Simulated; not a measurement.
# The substitutional impurity P_C in C (Fd-3m) at charge −1, part 2 of 2

How does the lattice of C (Fd-3m) respond to P_C at charge −1, and which states lie at the filling edge? The model is a cell of 128 host atoms with 1 C taken out and 1 P put in.

Plane-wave PAW DFT, PBEsol; relaxation and single points of a defect supercell at fixed charge in a uniform background.

So far: Starting point; Relaxation, PBEsol.

**3. Single point**

Level of this step: plane-wave PAW DFT, PBEsol; single point of a charged defect supercell on the structure relaxed with PBEsol; PAW set soft_1.

The relaxed structure is kept and the sampling changed to a 2×2×2 shifted mesh. This run also reports how far each state near the gap is spread.

The sampling is now a 2×2×2 shifted mesh.

Contents of qm1.point/input.yaml:

```yaml
crystal:
  checkpoint: "../qm1.relax.run"
  host: checkpoint
total_charge: -1
basis:
  ecutwfc: 420
  xc_grid: 2
hamiltonian:
  xc: pbesol
  pseudopotentials: { kind: paw, paw: { folder: soft_1 }, xc_functional: pbe }
kpoints:
  mp_grid: { grid: [2, 2, 2], shift: [0.5, 0.5, 0.5] }
scf:
  occupations: { method: fermi_dirac, width: 0.01 }
  max_iter: 60
output:
  forces: true
  eigenvalues: true
  charged_corrections:
    epsilon: 5.87
    static_epsilon: 5.87
    defect_position: [0.5, 0.5, 0.5]
  eigenstates: { localisation: true }
  populations: true
  band_densities: [{ bands: [v1, v1] }, { bands: [c1, c1] }]
  write_density: true
  write_potential: true
  volumetric_format: npy
  elf: true
checkpoint:
  read: "../qm1.relax.run"
  write: "../qm1.point.run"
  compress: false
  write_wavefunctions: false
  write_every: 100000
```

On the command line:

```
dft run input.yaml --threads 4 --pin off --max-ram 7536MiB --backend cpu --events-out ev --progress --plain --runs-dir out
```

Numbers of over 12 decimals in the logs are rounded to 6 here.

Output:

```text
[...]
crystal.checkpoint: the structure is that of <dir>, a `relax` run, at its step 14: its result, under pbesol at a charge of -1 e; 128 atoms read, 0 with a starting moment; crystal.structure_sha256 for this input is
[...]
Crystal: 128 atoms, lattice volume = 718.100 Å³
Basis set: ecut = 420 eV, 14163 PW (Γ), exchange–correlation on 144×144×144 points (8 copies of the dense FFT grid, shifted against one another)
Bands: 385, of which v1, the nominal top of the filled ones, is band 257 counted from 1 (256 counted from 0)
Symmetry: 1 space group operations
[...]
k-points: 4 of 8 (time reversal used)
[...]
iter 1 solved again at ethr=4.01e-5 eV; its pass at ethr=3.10e-3 eV (dr2=2.06e-1 eV) is discarded
[...]
SCF iter   7: F=-32042.413681 eV  HF=-32042.413681 eV  |F-HF|=6.08e-9  |Δ(HF+E_count)|=   5.13e-8  Δρ=1.71e-6  dr2=1.73e-8  ethr=1.95e-11  ⟨swp⟩=13.8  Hψ=9622  notcnv=0
SCF 1 converged in 7 iterations: F = -32042.413681 eV  dr2 = 1.73e-8
[...]
SCF converged after 7 iterations
Free energy (F): -32042.413681 eV
[...]
Internal energy: -32042.413665 eV  (E = F + TS)
E sigma→0 (E₀):  -32042.413673 eV
Entropy (-TS):   -0.000015 eV (-0.000 meV/atom)
Fermi energy:    17.846501 eV
[...]
--- Forces (eV/Å), atoms counted from 1 ---
  atom   1  C     -0.08253265     0.17570736    -0.08649834
  atom   2  C     -0.05513790     0.01216712    -0.06033274
  [... 51 atoms left out ...]
  atom  54  C      0.13967684    -0.46341157     0.05204195
  [... 6 atoms left out ...]
  atom  61  C      0.39837408    -0.14673933    -0.15746861
  [... 16 atoms left out ...]
  atom  78  C      0.24396112    -0.16371700     0.24699730
  atom  79  C      0.13762819     0.00000426     0.13435730
  [... 4 atoms left out ...]
  atom  84  C      0.05039466    -0.45754024     0.13963292
  atom  85  P     -0.90045194     1.12877214    -0.89727561
  atom  86  C      0.01003226     0.05053702     0.01958405
  [... 4 atoms left out ...]
  atom  91  C     -0.15855449    -0.14590264     0.39539627
  [... 1 atom left out ...]
  atom  93  C      0.43845754     0.19843303     0.44288506
  [... 15 atoms left out ...]
  atom 109  C      0.13584457    -0.00010180     0.14154442
  [... 19 atoms left out ...]
  max |Σ_I F_I| component: 2.47e-6 eV/Å
--- Charged-cell corrections in eV (Makov–Payne, q = -1.000 e, ε = 5.870) ---
[...]
E_corr1          = +0.395605  (monopole, q²α_M/2εL)
[...]
--- Band table (eV) ---
[...]
[... further k-points left out ...]
--- Löwdin populations: 128 sites ---
  site symbol       q [e]
     0      C      3.9934
     1      C      3.9944
  [... 51 atoms left out ...]
    53      C      4.2136
  [... 6 atoms left out ...]
    60      C      4.0015
  [... 16 atoms left out ...]
    77      C      4.2324
    78      C      3.9967
  [... 4 atoms left out ...]
    83      C      4.2135
    84      P      3.7531
    85      C      4.2054
  [... 4 atoms left out ...]
    90      C      4.0015
  [... 1 atom left out ...]
    92      C      3.9985
  [... 15 atoms left out ...]
   108      C      3.9967
  [... 19 atoms left out ...]
  spilling = 0.003753 (of n_electrons = 514.000000)
--- Band densities, each state counted as filled ---
  window                                       electrons  max residual (eV)  cut levels
  bands: [v1, v1]                               2.000000             2.0e-9           0
  bands: [c1, c1]                               2.000000             3.1e-4           0
```

The job ended after 1.7 min (4 threads of Arm Neoverse V2, shared host; peak memory 4.7 GiB; 6.3 min of CPU time).

The column dr2 measures how far the density is from self-consistency, as an energy; F and HF (Harris–Foulkes) agree once it is small.

Under PBEsol at a 2×2×2 shifted mesh the largest force component on this structure is 1.13 eV/Å, so it isn't at rest in these settings.

From eigenstates.tsv, first k-point; energies on the run's zero. The participation number counts the atoms that a state is spread over, of 128; bands count from 0.

| spin | band | energy (eV) | occupation | participation | largest share on | share |
| --- | --- | --- | --- | --- | --- | --- |
| both | 251 | 12.412 | 2.00 | 125.4 | C24 | 0.01 |
| both | 252 | 12.434 | 2.00 | 118.2 | C78 | 0.02 |
| both | 253 | 12.944 | 2.00 | 126.3 | C93 | 0.01 |
| both | 254 | 13.432 | 2.00 | 127.0 | C17 | 0.01 |
| both | 255 | 13.449 | 2.00 | 126.1 | C78 | 0.01 |
| both | 256 | 17.734 | 2.00 | 32.7 | P85 | 0.14 |
| both | 257 | 17.968 | 0.00 | 48.3 | P85 | 0.11 |
| both | 258 | 18.030 | 0.00 | 77.2 | P85 | 0.07 |
| both | 259 | 18.145 | 0.00 | 118.4 | C86 | 0.01 |
| both | 260 | 18.159 | 0.00 | 123.4 | C86 | 0.01 |
| both | 261 | 18.183 | 0.00 | 118.5 | C43 | 0.01 |

Under PBEsol at the first k-point of a 2×2×2 shifted mesh, the highest filled state is spread over 33 of 128 atoms, and the lowest empty one, 0.23 eV above it, is spread over 48 of 128 atoms.

Valence electrons by atom (Löwdin), nearest atoms first, with the excess over far atoms of the same element, which can also hold differences between inequivalent host sites (the log counts sites from 0):

| atom | distance from the centre (Å) | electrons | excess |
| --- | --- | --- | --- |
| P85 | 0.09 | 3.753 | - |
| C78 | 1.67 | 4.232 | 0.238 |
| C86 | 1.70 | 4.205 | 0.211 |
| C54 | 1.71 | 4.214 | 0.219 |
| C84 | 1.71 | 4.214 | 0.219 |
| C93 | 2.53 | 3.999 | 0.004 |
| C61 | 2.53 | 4.001 | 0.007 |
| C91 | 2.54 | 4.001 | 0.007 |

Smooth density of the highest filled band in the ac plane at fractional y = 0.500, through the centre, with atoms of C and P within 0.45 Å of it.

Ten steps, logarithmic in the rise over the least value, from '0' (0.02 × 1e-2 Å⁻³) to '9' (3.69 × 1e-2 Å⁻³), each cell a mean:
```
5432224432002444322455532356
4355432333112343322344333445
1466653244323444312233454432
1467665356534555531233565432
4455456546644654542344355334
6534578634543566543355433345
6533689832454457764334433345
4324678745677645776433322333
0245667558898876567653321222
2465567569999988766764453223
4455457658999988875676455334
4445456645788768886456555444
4444467644689978997545654434
2222345533579988998643444322
0000012235667788998654553210
0121012346654568997544665321
3212244544533445765312455433
4421245554235666556786532234
4542134553136767767898654224
3432112332024555666777466432
0233211121013454555554466642
0344333212002445654333577643
3133344421103444542344455444
4310134431003444311466521245
```
Columns run along a (10.1 Å), rows up along c (10.1 Å). Atoms in or near the plane, at fractional coordinates: C at (0.00, 0.00), C at (0.00, 0.25), C at (0.00, 0.50), C at (0.00, 0.75), C at (0.25, 0.00), C at (0.25, 0.25), C at (0.24, 0.50), C at (0.24, 0.76), C at (0.50, 0.00), C at (0.50, 0.24), P at (0.50, 0.50), C at (0.50, 0.75), C at (0.75, 0.00), C at (0.76, 0.24) and more.

Smooth density of the lowest empty band in the ac plane at fractional y = 0.500, through the centre, with atoms of C and P within 0.45 Å of it.

Values in units of 1e-2 Å⁻³, 13 rows by 16 columns, each cell a mean:
```
0.4 0.2 0.3 0.5 0.5 0.3 0.3 0.4 0.4 0.4 0.2 0.3 0.3 0.2 0.2 0.5
0.3 0.4 0.3 0.2 0.2 0.3 0.4 0.3 0.2 0.4 0.3 0.1 0.1 0.2 0.2 0.2
0.3 0.4 0.3 0.3 0.3 0.2 0.2 0.5 0.3 0.2 0.2 0.4 0.3 0.2 0.2 0.3
0.4 0.3 0.1 0.5 1.0 0.3 0.2 0.6 0.9 0.3 0.2 0.6 0.5 0.2 0.1 0.4
0.3 0.3 0.1 0.2 0.4 0.4 0.6 0.3 0.4 0.6 0.2 0.2 0.2 0.3 0.3 0.3
0.3 0.5 0.2 0.9 1.0 0.5 0.7 0.9 0.8 1.5 0.6 0.6 0.2 0.3 0.3 0.4
0.4 0.2 0.2 0.4 0.9 0.4 2.2 3.4 0.8 0.7 0.2 0.8 0.6 0.3 0.2 0.5
0.3 0.3 0.2 0.2 0.3 0.3 1.4 3.5 1.7 0.9 0.5 0.3 0.3 0.4 0.3 0.3
0.3 0.6 0.3 0.3 0.3 0.4 0.3 0.6 0.4 0.7 0.4 0.4 0.2 0.4 0.3 0.4
0.3 0.2 0.2 0.4 0.4 0.3 0.3 0.4 1.3 0.8 0.3 0.9 0.5 0.2 0.2 0.6
0.2 0.2 0.3 0.3 0.2 0.3 0.2 0.2 0.3 0.4 0.1 0.3 0.3 0.2 0.3 0.4
0.3 0.5 0.3 0.2 0.3 0.5 0.3 0.2 0.3 0.5 0.2 0.2 0.2 0.6 0.3 0.2
0.3 0.3 0.2 0.3 0.2 0.3 0.3 0.4 0.3 0.3 0.3 0.4 0.3 0.3 0.3 0.4
```
Columns run along a (10.1 Å), rows up along c (10.1 Å). Atoms in or near the plane, at fractional coordinates: C at (0.00, 0.00), C at (0.00, 0.25), C at (0.00, 0.50), C at (0.00, 0.75), C at (0.25, 0.00), C at (0.25, 0.25), C at (0.24, 0.50), C at (0.24, 0.76), C at (0.50, 0.00), C at (0.50, 0.24), P at (0.50, 0.50), C at (0.50, 0.75), C at (0.75, 0.00), C at (0.76, 0.24) and more.

Electrostatic potential energy in the ac plane at fractional y = 0.500, through the centre, with atoms of C and P within 0.45 Å of it. With pseudopotentials it is smooth inside the atoms' cores, unlike the true potential.

Ten even steps from '_' (-45 eV) to '@' (14 eV), each cell a mean:
```
__::##@@@@%%==__::##@@@@%%==__::##@@@@%%==__::##@@@@%%==
****%%@@@@@@%%****%%@@@@@@%%****%%@@@@@@%%****%%@@@@@@@@
%%####@@@@@@@@%%####@@@@@@@@%%####@@@@@@@@%%####@@@@@@@@
%%**==**%%%%%%%%**==**@@%%%%%%**==**%%%%%%%%**==**%%%%%%
++##****##==::==##****%%++--==******%%++--++##++**##++--
__==%%%%%%==____==%%%%%%++____--##%%%%++____--%%%%%%++__
__::##@@@@%%--..--%%@@@@%%==..::##@@@@%%==__::##@@@@%%==
****%%@@@@@@%%####%%@@@@@@@@##**%%@@@@@@@@##**%%@@@@@@@@
%%####@@@@@@@@%%**%%@@@@@@@@@@####%%@@@@@@@@####@@@@@@@@
%%**==**%%%%%%##++++##%%####%%##++**%%%%%%%%**==**%%%%%%
++**++**##++--++##**####--::--**##**##**--==##++**##++--
__==##%%%%==____==%%@@##--....::**%%%%**____--##%%%%++__
__::##@@@@%%--..--##@@@@**::....==%%@@%%==..::##@@@@%%==
****%%@@@@@@%%****%%@@@@@@##==--++%%@@@@@@##**%%@@@@@@%%
%%####@@@@@@@@%%####@@@@@@@@%%##%%@@@@@@@@@@####@@@@@@@@
%%**==**@@@@%%%%**==**@@@@@@@@##**##@@@@@@%%**==**%%@@%%
++##++**##++--++##****%%**==++##++++##**==++##++**##**--
__==%%%%%%++____--%%%%%%++____==####%%**..__--%%%%%%++__
__::##@@@@%%==..::##@@@@%%--__..##@@@@%%==__..**@@@@%%==
****%%@@@@@@%%****%%@@@@@@%%**++##@@@@@@%%**++##@@@@@@@@
%%####@@@@@@@@%%####@@@@@@@@%%####@@@@@@@@@@####@@@@@@@@
%%**==**%%%%%%%%**==**@@%%%%%%**==**@@@@%%%%**==**%%%%%%
++##++**##++--++##****%%++--++##++++##**--++##++++##**--
__==%%%%%%++____--%%%%%%++____--%%%%%%++____==%%%%%%++__
```
Columns run along a (10.1 Å; values clipped at the 3rd and 97th percentile), rows up along c (10.1 Å). Atoms in or near the plane, at fractional coordinates: C at (0.00, 0.00), C at (0.00, 0.25), C at (0.00, 0.50), C at (0.00, 0.75), C at (0.25, 0.00), C at (0.25, 0.25), C at (0.24, 0.50), C at (0.24, 0.76), C at (0.50, 0.00), C at (0.50, 0.24), P at (0.50, 0.50), C at (0.50, 0.75), C at (0.75, 0.00), C at (0.76, 0.24) and more.

From the caveats of place-levels on the PBEsol run of this state at a 2×2×2 shifted mesh, each cut to its opening words:

- charge −1: it parts from the run at its places by a charge that spreads by about 2.4 Å along one vector (1.4 Å or more is wide), by its potential at epsilon 5.87, taken [...]
- charge −1: a band-filling correction moves a carrier to the host's band edge, which changes its energy by -0.263 eV

**4. Outcome**

| Property | Result |
| --- | --- |
| charge | −1 |
| total moment | none, the run has no spin polarisation |
| energy gained in the first finished relaxation of this state as set up | 10.24 eV, from the randomly displaced start |
| largest displacement from the ideal sites | 0.18 Å |
| neighbours of P85 | C 1.68, C 1.68, C 1.69, C 1.76, C 2.46, C 2.46, C 2.47 Å |
| move of P85 off its site | 0.09 Å |
| highest filled state at the first k-point | spread over 33 of 128 atoms |
| lowest empty state at the first k-point | 0.23 eV above it, spread over 48 of 128 atoms |

In words: At charge −1 the cell relaxes by 10.24 eV from its start (a figure that depends in part on that start) in its first finished relaxation; after the last one (PBEsol) atoms stand up to 0.18 Å from the ideal sites; at the first k-point the highest filled state is spread over 33 of 128 atoms and the lowest empty one lies 0.23 eV above it. place-levels (PBEsol) holds charge −1 at 0 μB (lowest) and 2 μB (0.06 eV over the lowest), and puts (0/−1) at 4.15 eV (with band filling) above the valence top, with a gap of 4.02 eV. The energy fell by 10.235 eV from the randomly displaced start; against the sites as typed, C84 ends farthest off, by 0.18 Å, once the mean shift is taken out. Against a neutral run at the same places, place-levels reads the difference in charge as wide (2.43 Å where it is widest against the cell, wide from 1.42 Å); the carrier so read can be that of either run. Under PBEsol at a 2×2×2 shifted mesh, the place-levels run that reads this state adds a band-filling term of -0.26 eV, which it does where it finds carriers beyond a band edge of the host. Limits: PBEsol makes the gap too small and tends to spread out bound carriers; force components of up to 1.13 eV/Å remain in a run at the final settings.

[Logs are printed without paths, hosts, clocks, repeated set-up lines and the standing remarks that a program may print on its own settings, such as how far it seeks lower states.]

[Hosts, paths, dates, database ids (printed as entryN), source tags and the programs' standing remarks are cut or masked in the printed files.]

[A defect's name tells the site on which it was built; relaxed atoms can leave that site.]

[For some hosts the program warned that the k-mesh of the response run may be too coarse for force constants and the static dielectric constant; such warnings are not shown here.]
